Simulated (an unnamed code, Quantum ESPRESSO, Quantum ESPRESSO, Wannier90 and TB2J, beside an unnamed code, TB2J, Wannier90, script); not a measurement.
# TB2J couplings of MnPd against the force theorem without a model

How far can couplings from a Wannier model of MnPd be trusted?

Program: Quantum ESPRESSO, Wannier90 and TB2J, beside the unnamed code. Level of theory: PBE, plane waves, collinear spins. Results are calculated unless marked as measured.

This account leaves out most program logs.

In doubt: a PseudoDojo file used here is known to give poor structures and forces (steps 2, 3, 4, 5, 6, 7, 8), which bears on pressures, cells, forces and phonons; couplings from runs with rigid moments are approximate, which bears on exchange couplings and what follows from them.

### 1. Starting point

Symmetry: P4/mmm, No. 123, tetragonal system. The conventional cell has a = 2.877 Å, b = 2.877 Å, c = 3.585 Å, α = 90.00°, β = 90.00°, γ = 90.00°. Nearest to Mn lie 8 Pd at 2.71 Å and 4 Mn at 2.88 Å. Nearest to Pd lie 8 Mn at 2.71 Å and 4 Pd at 2.88 Å. Farther neighbours are not listed.

The cell is taken from the Crystallography Open Database. 

### 2. Self-consistent run

Isotropic couplings come from the two spin channels of a collinear state, so this run has no spin–orbit coupling. It also sets the energy scale for the windows.

Starting order: signs +− on the magnetic atoms.

Contents of scf.in:

```
&control
  calculation = 'scf', prefix = 'w', outdir = './tmp', pseudo_dir = './pseudo'
/
&system
  ibrav = 0, nat = 4, ntyp = 3
  ecutwfc = 82
  occupations = 'smearing', smearing = 'mv', degauss = 0.009996
  nbnd = 55
  nspin = 2
  starting_magnetization(1) = 0.350
  starting_magnetization(2) = -0.350
/
&electrons
  conv_thr = 1e-09, mixing_beta = 0.4, mixing_mode = 'local-TF', electron_maxstep = 100
/
CELL_PARAMETERS angstrom
 5.75400000 0.00000000 0.00000000
 2.87700000 2.87700000 0.00000000
 0.00000000 0.00000000 3.58500000
ATOMIC_SPECIES
 Mn1 1.0 Mn.upf
 Mn2 1.0 Mn.upf
 Pd 1.0 Pd.upf
ATOMIC_POSITIONS crystal
 Mn1 0.00000000 0.00000000 0.00000000
 Mn2 0.50000000 0.00000000 0.00000000
 Pd 0.00000000 0.50000000 0.50000000
 Pd 0.50000000 0.50000000 0.50000000
K_POINTS automatic
 7 7 6 0 0 0
```

Started as:

```console
$ OMP_NUM_THREADS=1 mpirun -n 2 pw.x -nk 2 -in scf.in > scf.out
```

2 MPI ranks of Arm Neoverse V2, shared host.

Read from the output:

- Fermi energy: 17.97 eV
- magnetization: 0 μB
- absolute magnetization: 8.33 μB

Spin moment in the sphere by atom:

```csv
atom,spin moment in the sphere (μB)
Mn1,3.89
Mn2,-3.89
Pd3,0.00
Pd4,0.00
```

The run ends antiferromagnetic, in the typed pattern.

### 3. States on the Wannier mesh

This interface needs every point of a uniform mesh, without symmetry, and many empty states for the outer window.

Contents of nscf.in:

```
&control
  calculation = 'nscf', prefix = 'w', outdir = './tmp', pseudo_dir = './pseudo', verbosity = 'low'
/
&system
  ibrav = 0, nat = 4, ntyp = 3
  ecutwfc = 82
  occupations = 'smearing', smearing = 'mv', degauss = 0.009996
  nbnd = 90
  nspin = 2
  starting_magnetization(1) = 0.350
  starting_magnetization(2) = -0.350
  nosym = .true., noinv = .true.
/
&electrons
  conv_thr = 1e-09, mixing_beta = 0.4, mixing_mode = 'local-TF', electron_maxstep = 100, diago_full_acc = .true.
/
CELL_PARAMETERS angstrom
 5.75400000 0.00000000 0.00000000
 2.87700000 2.87700000 0.00000000
 0.00000000 0.00000000 3.58500000
ATOMIC_SPECIES
 Mn1 1.0 Mn.upf
 Mn2 1.0 Mn.upf
 Pd 1.0 Pd.upf
ATOMIC_POSITIONS crystal
 Mn1 0.00000000 0.00000000 0.00000000
 Mn2 0.50000000 0.00000000 0.00000000
 Pd 0.00000000 0.50000000 0.50000000
 Pd 0.50000000 0.50000000 0.50000000
K_POINTS crystal
100
 0.0000000000 0.0000000000 0.0000000000 0.01000000
 0.0000000000 0.0000000000 0.2500000000 0.01000000
 0.0000000000 0.0000000000 0.5000000000 0.01000000
 ... (the rest of the uniform mesh)
```

Started as:

```console
$ OMP_NUM_THREADS=1 mpirun -n 2 pw.x -nk 2 -in nscf.in > nscf.out
```

### 4. The interface to Wannier90, spin up

Overlaps and projections are written for Wannier90; the same call with spin_component = 'down' serves the other channel.

Contents of pw2wan.in:

```
&inputpp
  outdir = './tmp', prefix = 'w', seedname = 'w_up'
  write_mmn = .true., write_amn = .true., spin_component = 'up'
/
```

Started as:

```console
$ OMP_NUM_THREADS=1 mpirun -n 2 pw2wannier90.x -in pw2wan.in > pw2wannier90_up.out
```

### 5. Subspace and localisation, spin up

Wannier90 first disentangles the subspace, then fixes the gauge.

Contents of w_up.win:

```
num_wann = 36
num_bands = 74
exclude_bands = 1-16
dis_win_max = 61.45
dis_froz_max = 20.97
dis_num_iter = 200
dis_conv_tol = 1e-7
dis_mix_ratio = 0.8
num_iter = 100
conv_tol = 1e-6
conv_window = 4
num_print_cycles = 50
guiding_centres = true
write_hr = true
write_xyz = true
begin projections
f=0.000000,0.000000,0.000000:s;p;d
f=0.500000,0.000000,0.000000:s;p;d
f=0.000000,0.500000,0.500000:s;p;d
f=0.500000,0.500000,0.500000:s;p;d
end projections
begin unit_cell_cart
ang
 5.75400000 0.00000000 0.00000000
 2.87700000 2.87700000 0.00000000
 0.00000000 0.00000000 3.58500000
end unit_cell_cart
begin atoms_frac
Mn 0.00000000 0.00000000 0.00000000
Mn 0.50000000 0.00000000 0.00000000
Pd 0.00000000 0.50000000 0.50000000
Pd 0.50000000 0.50000000 0.50000000
end atoms_frac
mp_grid = 5 5 4
begin kpoints
 0.0000000000 0.0000000000 0.0000000000
 0.0000000000 0.0000000000 0.2500000000
 0.0000000000 0.0000000000 0.5000000000
 ... (the rest of the uniform mesh)
end kpoints
```

Started as:

```console
$ OMP_NUM_THREADS=1 mpirun -n 2 wannier90.x w_up > wannier90_up.out
```

Numbers from this step:

```
gauge-invariant spread : 24.54 Å²
diagonal spread        : 0 Å²
off-diagonal spread    : 15.50 Å²
total spread           : 40.04 Å²
```

Interpolated by postw90 (geninterp) along a path through the zone, the model misses the run's bands near the Fermi energy by 5.4 meV r.m.s. (55 meV at most).

### 6. Wannier90, spin down

w_dn.win is the same file as w_up.win; the overlaps are those of the other spin channel.

Started as:

```console
$ OMP_NUM_THREADS=1 mpirun -n 2 wannier90.x w_dn > wannier90_dn.out
```

Hardware: 2 MPI ranks.

Numbers from this step:

| Quantity | Value |
| --- | --- |
| gauge-invariant spread | 24.54 Å² |
| diagonal spread | 0 Å² |
| off-diagonal spread | 15.50 Å² |
| total spread | 40.04 Å² |

Interpolated by postw90 (geninterp) along a path through the zone, the model misses the run's bands near the Fermi energy by 5.4 meV r.m.s. (55 meV at most).

### 7. Couplings by TB2J, mesh 5×5×5

TB2J builds Green's functions from the two spin models and rotates the on-site exchange splitting of each magnetic atom.

Started as:

```console
$ OMP_NUM_THREADS=1 wann2J.py --posfile POSCAR --efermi 17.9660 --kmesh 5 5 5 --elements Mn --prefix_up w_up --prefix_down w_dn --emin -9.5 --nz 60 --rcut 8 --np 1 --output_path TB2J_results > tb2j.out
```

exchange.out, its first lines:

```text
==========================================================================================
Information:
Exchange parameters generated by TB2J 0.9.22
 Input from collinear Wannier90 data.
 Tight binding data from ./.
 Prefix of wannier function files:w_up and w_dn.
Warning: Please check if the noise level of Wannier function Hamiltonian to make sure it is much smaller than the exchange values.

Wannier90 WS interpolation: global ndegen Wigner-Seitz weights (scheme 1).

==========================================================================================
Cell (Angstrom):
5.75400000  0.00000000  0.00000000
2.87700000  2.87700000  0.00000000
0.00000000  0.00000000  3.58500000

==========================================================================================
Atoms:
(Note: charge and magmoms only count the wannier functions.)
Atom number        x             y             z       w_charge  w_magmom
Mn1             0.00000000    0.00000000    0.00000000    6.7064    4.0690
Mn2             2.87700000    0.00000000    0.00000000    6.7064   -4.0690
Pd1             1.43850000    1.43850000    1.79250000   10.3216   -0.0000
Pd2             4.31550000    1.43850000    1.79250000   10.3216   -0.0000
Total                                                    34.0560    0.0000

==========================================================================================
Orbitals used in decomposition:
The name of the orbitals for the decomposition:
Mn1 : ['orb_1', 'orb_2', 'orb_3', 'orb_4', 'orb_5', 'orb_6', 'orb_7', 'orb_8', 'orb_9']
Mn2 : ['orb_1', 'orb_2', 'orb_3', 'orb_4', 'orb_5', 'orb_6', 'orb_7', 'orb_8', 'orb_9']

==========================================================================================
Exchange:
    i      j          R        J_iso(meV)          vector          distance(A)
----------------------------------------------------------------------------------------
   Mn1   Mn2   ( -1,   0,   0) -23.6119   (-2.877,  0.000,  0.000)  2.877
J_iso: -23.6119
Combined J tensor (meV) [J = Jiso*I + DMI_antisymmetric + Jani_symmetric]:
[[-23.612   0.      0.   ]
 [  0.    -23.612   0.   ]
 [  0.      0.    -23.612]]
----------------------------------------------------------------------------------------
   Mn1   Mn2   ( -1,   1,   0) -23.6119   ( 0.000,  2.877,  0.000)  2.877
J_iso: -23.6119
Combined J tensor (meV) [J = Jiso*I + DMI_antisymmetric + Jani_symmetric]:
[[-23.612   0.      0.   ]
 [  0.    -23.612   0.   ]
 [  0.      0.    -23.612]]
----------------------------------------------------------------------------------------
   Mn1   Mn2   (  0,  -1,   0) -23.6119   ( 0.000, -2.877,  0.000)  2.877
J_iso: -23.6119
Combined J tensor (meV) [J = Jiso*I + DMI_antisymmetric + Jani_symmetric]:
[[-23.612   0.      0.   ]
 [  0.    -23.612   0.   ]
 [  0.      0.    -23.612]]
----------------------------------------------------------------------------------------
   Mn1   Mn2   (  0,   0,   0) -23.6119   ( 2.877,  0.000,  0.000)  2.877
J_iso: -23.6119
Combined J tensor (meV) [J = Jiso*I + DMI_antisymmetric + Jani_symmetric]:
```

### 8. Couplings by TB2J, mesh 9×9×7

A finer mesh tests the convergence of the sums.

Started as:

```console
$ OMP_NUM_THREADS=1 wann2J.py --posfile POSCAR --efermi 17.9660 --kmesh 9 9 7 --elements Mn --prefix_up w_up --prefix_down w_dn --emin -9.5 --nz 60 --rcut 8 --np 1 --output_path TB2J_results > tb2j.out
```

From the coarser to the finer mesh the mean of the nearest shell goes from -23.6 to -25.0 meV.

### 9. The force theorem without a model

The same theorem can be summed over the plane-wave states with the whole exchange field, which needs no model and serves as the reference.

Contents of input.yaml:

```yaml
crystal:
  lattice:
    - [5.754, 0.0, 0.0]
    - [2.877, 2.877, 0.0]
    - [0.0, 0.0, 3.585]
  atoms:
    - { symbol: Mn, position: [0.0, 0.0, 0.0], spin: 3.5 }
    - { symbol: Mn, position: [0.5, 0.0, 0.0], spin: -3.5 }
    - { symbol: Pd, position: [0.0, 0.5, 0.5] }
    - { symbol: Pd, position: [0.5, 0.5, 0.5] }
magnetization:
  spin_polarized: true
kpoints:
  mp_grid: { grid: [7, 7, 6] }
scf:
  occupations: { method: fermi_dirac, width: 0.1 }
  max_iter: 120
hamiltonian:
  xc: pbe
output:
  eigenstates:
    nscf_kmesh: { grid: [6, 12, 7] }
    top_band: c99
    exchange_couplings: { magnetic: [{ species: Mn }], moments: rigid }
```

Started as:

```console
$ dft run input.yaml --threads 2 --pin off --max-ram 5120MiB --backend cpu --events-out ev --progress --plain --runs-dir out
```

It took 46 s on 2 threads; peak memory 0.78 GiB; 90 s of CPU time.

Both sets by shell (meV; means, or a range where the pairs of a shell differ clearly):

```
         pair  distance (Å)  pairs     TB2J  without a model
Mn-Mn opposed         2.877      8    -25.0            -23.5
        Mn-Mn         3.585      4     9.75             10.2
        Mn-Mn         4.069      8     2.89             2.95
Mn-Mn opposed         4.597     16    -3.56            -2.95
        Mn-Mn         5.423     16    -2.02            -2.45
        Mn-Mn         5.754      8     2.05             2.28
Mn-Mn opposed         6.433     16  -0.0646           -0.102
        Mn-Mn         6.779     16    0.805            0.633
```

### 10. What came out

```json
{
 "J of Mn-Mn opposed at 2.877 Å, TB2J (E = −Σ J e·e, ordered pairs)": "-25.0 meV",
 "J of Mn-Mn opposed at 2.877 Å, without a model": "-23.5 meV",
 "r.m.s. difference over the listed pairs": "7.5 % of the reference"
}
```

What this shows: For the strongest shell of the reference, Mn-Mn opposed at 2.877 Å, TB2J gives -25.0 meV and the sum without a model -23.5 meV; over all listed pairs the two differ by 7.5 % of the reference (r.m.s.). That is under the 25 % taken as the bar, though single shells miss by more. TB2J takes the on-site part of the exchange splitting and leaves out spin-dependent hoppings, so its couplings hang on the Wannier functions. The reference is free of that choice, but its convergence in the mesh wasn't tested. Potentials (norm-conserving and PAW), meshes and smearings (0.136 and 0.1 eV) differ too, and the largest site moments are 3.89 and 3.83 μB. Both rotate rigid moments at a frozen potential, which can miss size and sign. The typed state was kept; it was not shown to be the lowest, and a real sample may order otherwise.

[Logs and program files are shortened in this print: banners, set-up blocks, solver, clock and traceback lines can be left out without a mark of their own.]

[Logs are printed without paths, hosts, clocks, repeated set-up lines and the standing remarks that a program may print on its own settings, such as how far it seeks lower states.]

[Hosts, paths, dates, database ids (printed as entryN), source tags and the programs' standing remarks are cut or masked in the printed files.]

[Where a cell is said to come from a database of computed structures, the database is the Materials Project.]

[Lattice constants of own cells that a recipe calls measured were typed without a cited source.]

[This study's Quantum ESPRESSO runs used version 7.5.]
